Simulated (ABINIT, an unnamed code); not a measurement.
## How the form of the self-energy moves the gap of MgO (P6_3/mmc)

Aim: compare treatments of exchange, screening and correlation for the gap of MgO (P6_3/mmc).

Main program and level: ABINIT 10.8.3; LDA and many-body steps on it, plane waves.

This is a report of a sequence of runs, with most program output left out.

## (1) The starting structure

It takes space group P6_3/mmc (No. 194, hexagonal). The conventional cell has a = 3.486 Å, b = 3.486 Å, c = 4.178 Å, α = 90.00°, β = 90.00°, γ = 120.00°. Nearest to Mg lie 5 O at 2.01 to 2.09 Å. O has 5 Mg at 2.01 to 2.09 Å nearest. Farther neighbours and most contacts between anions are not listed.

The cell and positions are those that the Materials Project relaxed with its own functionals (PBE, PBE+U or r2SCAN), kept fixed. This is not the form that MgO usually takes at ambient conditions.

## (2) Empty states on the mesh, 3×3×4 mesh, 95 bands

This step: ABINIT 10.8.3; DFT, LDA, plane waves, norm-conserving pseudopotentials.

The sums over transitions need many empty states on a uniform mesh; this step solves for them.

File run.abi:

```
acell 3*1.0 Angstrom
rprim 
  3.486377862706 0.000000000024 0.000000000000
  -1.743188931373 3.019291796283 0.000000000000
  0.000000000000 0.000000000000 4.178041220000
ntypat 2
znucl 12 8
natom 4
typat 1 1 2 2
xred 
  0.666666666667 0.333333333333 0.750000000000
  0.333333333333 0.666666666667 0.250000000000
  0.666666666667 0.333333333333 0.250000000000
  0.333333333333 0.666666666667 0.750000000000
pp_dirpath "pseudos"
pseudos "Mg.upf, O.upf"
ecut 38
ngkpt 3 3 4
nshiftk 1
shiftk 0 0 0
kptopt 1
chksymbreak 0
irdden 1
istwfk *1
nband 95
prtvol 0
optdriver 6
gwr_task "HDIAGO"
paral_kgb 0
occopt 1
indata_prefix "in"
outdata_prefix "out"
tmpdata_prefix "tmp"
```

On the command line:

```sh
> OMP_NUM_THREADS=1 mpirun -n 4 abinit run.abi > log
```

Run time: 80 s. Hardware: 4 MPI ranks of Arm Neoverse V1, shared host; peak memory 2.6 GiB.

This step gave:

- gap: 3.366 eV
- k of the valence top: 0, 0, 0
- k of the conduction bottom: 0, 0, 0
- least direct gap: 3.366 eV
- k points computed: 9
- lowest point of the top converged band, above the valence top: 69.3419 eV

On this mesh the gap is 3.366 eV.

The density comes from a self-consistent run that is not shown.

## (3) Screening, 3×3×4 mesh, 45 bands, screening to 114.3 eV

The RPA dielectric matrix is built and inverted for each q.

This step: RPA screening on LDA, plane waves, norm-conserving pseudopotentials.

run.abi, as its differences from that of step 2:

```diff
@@ -22,10 +22,11 @@
 chksymbreak 0
-irdden 1
 istwfk *1
-nband 95
-prtvol 0
-optdriver 6
-gwr_task "HDIAGO"
-paral_kgb 0
 occopt 1
+irdwfk 1
+optdriver 3
+nband 45
+ecuteps 4.2
+inclvkb 2
+awtr 1
+symchi 1
 indata_prefix "in"
```

It took 9.5 s on 4 MPI ranks; peak memory 0.58 GiB; 38 s of CPU time.

This step gave:

- ε∞ with local fields, on this mesh, along the program's q direction: 2.981
- the same without local fields: 3.188
- plasma frequency: 31.67 eV
- plane waves in the screening matrix: 109

Local fields lower ε∞ by 6 %. On a Γ-centred mesh this coarse the value itself is usually too large, while a short band sum pulls it down.

## (4) G0W0, Godby-Needs plasmon pole

The self-energy is evaluated for the states that the input lists, and the levels follow from it, in one-shot runs by the linearised quasiparticle equation.

This step: G0W0 on LDA, plane waves, norm-conserving pseudopotentials.

run.abi, as its differences from that of step 3:

```diff
@@ -25,8 +25,15 @@
 irdwfk 1
-optdriver 3
+optdriver 4
 nband 45
+gwcalctyp 0
+ecutsigx 38
+symsigma 1
+nkptgw 1
+kptgw 
+  0.0000000000 0.0000000000 0.0000000000
+bdgw 
+  14 18
 ecuteps 4.2
-inclvkb 2
-awtr 1
-symchi 1
+irdscr 1
+ppmodel 1
 indata_prefix "in"
```

Wall time 2.7 s (4 MPI ranks); peak memory 0.15 GiB.

This step gave:

| Item | Value |
| --- | --- |
| G0W0 gap on the points computed | 5.529 eV |
| starting gap on the mesh | 3.366 eV |
| k of the valence top | 0, 0, 0 |
| k of the conduction bottom | 0, 0, 0 |
| Z at the valence top | 0.804 |
| Z at the conduction bottom | 0.859 |
| least direct G0W0 gap on the computed points | 5.529 eV |

The gap on the mesh goes from 3.37 eV to 5.53 eV, a correction of +2.16 eV.

## (5) G0W0, Hybertsen-Louie plasmon pole

run.abi, as its differences from that of step 4:

```diff
@@ -37,3 +37,3 @@
 irdscr 1
-ppmodel 1
+ppmodel 2
 indata_prefix "in"
```

The job ended after 2.7 s (4 MPI ranks; peak memory 0.15 GiB; 11 s of CPU time).

Numbers from this step:

```
G0W0 gap on the points computed              : 5.907 eV
starting gap on the mesh                     : 3.366 eV
k of the valence top                         : 0, 0, 0
k of the conduction bottom                   : 0, 0, 0
Z at the valence top                         : 0.895
Z at the conduction bottom                   : 0.912
least direct G0W0 gap on the computed points : 5.907 eV
```

Against G0W0 in ABINIT (3×3×4 mesh, 45 bands, screening to 114.3 eV, Godby-Needs plasmon pole), the gap moves by +0.378 eV.

## (6) G0W0, Engel-Farid plasmon pole

run.abi, as its differences from that of step 5:

```diff
@@ -37,3 +37,3 @@
 irdscr 1
-ppmodel 2
+ppmodel 4
 indata_prefix "in"
```

Elapsed: 2.6 s, on 4 MPI ranks; peak memory 0.15 GiB.

Numbers from this step:

```yaml
g0w0_gap_on_the_points_computed: 5.483 eV
starting_gap_on_the_mesh: 3.366 eV
k_of_the_valence_top: 0, 0, 0
k_of_the_conduction_bottom: 0, 0, 0
least_direct_g0w0_gap_on_the_computed_points: 5.483 eV
```

Against G0W0 in ABINIT (3×3×4 mesh, 45 bands, screening to 114.3 eV, Godby-Needs plasmon pole), the gap moves by −0.046 eV.

## (7) One-shot COHSEX

This step: one-shot COHSEX on LDA, plane waves, norm-conserving pseudopotentials.

run.abi, as its differences from that of step 6:

```diff
@@ -27,3 +27,3 @@
 nband 45
-gwcalctyp 0
+gwcalctyp 7
 ecutsigx 38
@@ -37,3 +37,2 @@
 irdscr 1
-ppmodel 4
 indata_prefix "in"
```

Run time: 2.3 s. Hardware: 4 MPI ranks; peak memory 0.14 GiB.

Numbers from this step:

* quasiparticle gap on the points computed: 6.82 eV
* starting gap on the mesh: 3.366 eV
* k of the valence top: 0, 0, 0
* k of the conduction bottom: 0, 0, 0
* least direct quasiparticle gap on the computed points: 6.82 eV

Against G0W0 in ABINIT (3×3×4 mesh, 45 bands, screening to 114.3 eV, Godby-Needs plasmon pole), the gap moves by +1.291 eV.

## (8) One-shot Hartree-Fock

This step: one-shot Hartree-Fock on LDA, plane waves, norm-conserving pseudopotentials.

run.abi, as its differences from that of step 7:

```diff
@@ -26,4 +26,4 @@
 optdriver 4
-nband 45
-gwcalctyp 7
+nband 20
+gwcalctyp 5
 ecutsigx 38
@@ -35,4 +35,4 @@
   14 18
-ecuteps 4.2
-irdscr 1
+ixc_sigma 40
+fftgw 31
 indata_prefix "in"
```

Elapsed: 2.2 s, on 4 MPI ranks; peak memory 0.14 GiB; 8.7 s of CPU time.

This step gave:

```
quasiparticle gap on the points computed              : 13.12 eV
starting gap on the mesh                              : 3.366 eV
k of the valence top                                  : 0, 0, 0
k of the conduction bottom                            : 0, 0, 0
least direct quasiparticle gap on the computed points : 13.12 eV
```

Against G0W0 in ABINIT (3×3×4 mesh, 45 bands, screening to 114.3 eV, Godby-Needs plasmon pole), the gap moves by +7.596 eV.

## (9) Screening, 3×3×4 mesh, 45 bands, screening to 114.3 eV

This step: RPA screening on LDA, plane waves, norm-conserving pseudopotentials.

run.abi, as its differences from that of step 8:

```diff
@@ -25,14 +25,14 @@
 irdwfk 1
-optdriver 4
-nband 20
-gwcalctyp 5
-ecutsigx 38
-symsigma 1
-nkptgw 1
-kptgw 
-  0.0000000000 0.0000000000 0.0000000000
-bdgw 
-  14 18
-ixc_sigma 40
-fftgw 31
+optdriver 3
+nband 45
+ecuteps 4.2
+inclvkb 2
+awtr 1
+symchi 1
+gwcalctyp 2
+nfreqre 16
+freqremax 40 eV
+nfreqim 8
+spmeth 1
+nomegasf 120
 indata_prefix "in"
```

The job ended after 11 s (4 MPI ranks; peak memory 0.67 GiB).

Numbers from this step:

| Item | Value |
| --- | --- |
| ε∞ with local fields, on this mesh, along the program's q direction | 2.995 |
| the same without local fields | 3.202 |
| plasma frequency | 31.67 eV |
| plane waves in the screening matrix | 109 |

## (10) G0W0, contour deformation

This step: G0W0 on LDA, plane waves, norm-conserving pseudopotentials.

run.abi, as its differences from that of step 9:

```diff
@@ -25,14 +25,14 @@
 irdwfk 1
-optdriver 3
+optdriver 4
 nband 45
+gwcalctyp 2
+ecutsigx 38
+symsigma 1
+nkptgw 1
+kptgw 
+  0.0000000000 0.0000000000 0.0000000000
+bdgw 
+  14 18
 ecuteps 4.2
-inclvkb 2
-awtr 1
-symchi 1
-gwcalctyp 2
-nfreqre 16
-freqremax 40 eV
-nfreqim 8
-spmeth 1
-nomegasf 120
+irdscr 1
 indata_prefix "in"
```

Run time: 2.6 s. Hardware: 4 MPI ranks; peak memory 0.18 GiB.

This step gave:

```yaml
g0w0_gap_on_the_points_computed: 5.515 eV
starting_gap_on_the_mesh: 3.366 eV
k_of_the_valence_top: 0, 0, 0
k_of_the_conduction_bottom: 0, 0, 0
least_direct_g0w0_gap_on_the_computed_points: 5.515 eV
```

Against G0W0 in ABINIT (3×3×4 mesh, 45 bands, screening to 114.3 eV, Godby-Needs plasmon pole), the gap moves by −0.014 eV.

## (11) The runs together

Times are wall times on 4 MPI ranks of Arm Neoverse V1, shared host, good to a factor of about two. A run's time includes the screening step that it read.

| run | mesh | bands | screening cutoff (eV) | DFT gap (eV) | gap on the mesh (eV) | direct (eV) | ε∞ used | time |
| --- | --- | --- | --- | --- | --- | --- | --- | --- |
| G0W0, Godby-Needs plasmon pole | 3×3×4 | 45 | 114.3 | 3.366 | 5.529 | 5.529 | 2.98 | 12 s |
| G0W0, Hybertsen-Louie plasmon pole | 3×3×4 | 45 | 114.3 | 3.366 | 5.907 | 5.907 | 2.98 | 12 s |
| G0W0, Engel-Farid plasmon pole | 3×3×4 | 45 | 114.3 | 3.366 | 5.483 | 5.483 | 2.98 | 12 s |
| one-shot COHSEX | 3×3×4 | 45 | 114.3 | 3.366 | 6.820 | 6.820 | 2.98 | 12 s |
| one-shot Hartree-Fock | 3×3×4 | - | - | 3.366 | 13.125 | 13.125 | - | 2.2 s |
| G0W0, contour deformation | 3×3×4 | 45 | 114.3 | 3.366 | 5.515 | 5.515 | 2.99 | 14 s |

## (12) Results

| Item | Value |
| --- | --- |
| G0W0, Godby-Needs plasmon pole | 5.529 eV |
| G0W0, Hybertsen-Louie plasmon pole | 5.907 eV |
| G0W0, Engel-Farid plasmon pole | 5.483 eV |
| one-shot COHSEX | 6.820 eV |
| one-shot Hartree-Fock | 13.125 eV |
| G0W0, contour deformation | 5.515 eV |
| known limits | not at the basis limit; coarse k mesh |

In words: G0W0, Hybertsen-Louie plasmon pole: +0.378 eV against G0W0, Godby-Needs plasmon pole. G0W0, Engel-Farid plasmon pole: −0.046 eV against G0W0, Godby-Needs plasmon pole. One-shot COHSEX: +1.291 eV against G0W0, Godby-Needs plasmon pole. One-shot Hartree-Fock: +7.596 eV against G0W0, Godby-Needs plasmon pole. G0W0, contour deformation: −0.014 eV against G0W0, Godby-Needs plasmon pole. Bare exchange alone opens the gap to 13.12 eV; against G0W0, correlation takes back 7.60 eV. Static COHSEX lies above G0W0: it lacks the factor Z and overstates the Coulomb hole of the filled states. Bands and cutoff are finite, so the gap is not at the basis limit. The miss can reach some tenths of an eV and take either sign; the mesh is an error of its own. In the G0W0 runs levels were corrected at 1 k point alone, so a gap called «on the mesh» is the least over those, and an edge elsewhere would be missed. The 3×3×4 mesh is coarse for this cell, which bears on the long-range parts of exchange and screening.

[Paths, hosts, dates, memory and timing lines, banners, echoed tables and standing remarks are left out of the program output.]

[Logs are printed without paths, hosts, clocks, repeated set-up lines and the standing remarks that a program may print on its own settings, such as how far it seeks lower states.]

[Runs of the session that timed out or met a known fault of the program may be left out.]

[Hosts, paths, dates, database ids (printed as entryN), source tags and the programs' standing remarks are cut or masked in the printed files.]

[G0W0 gaps are taken among the corrected bands and points alone; a level outside them can change the order at an edge.]

[Where the unnamed code stands beside ABINIT at settings called matched, ABINIT's density can come from a denser mesh and the files from another edition; pairs whose starting gaps differed by over 0.03 eV were left out, so agreement reads better than it is.]
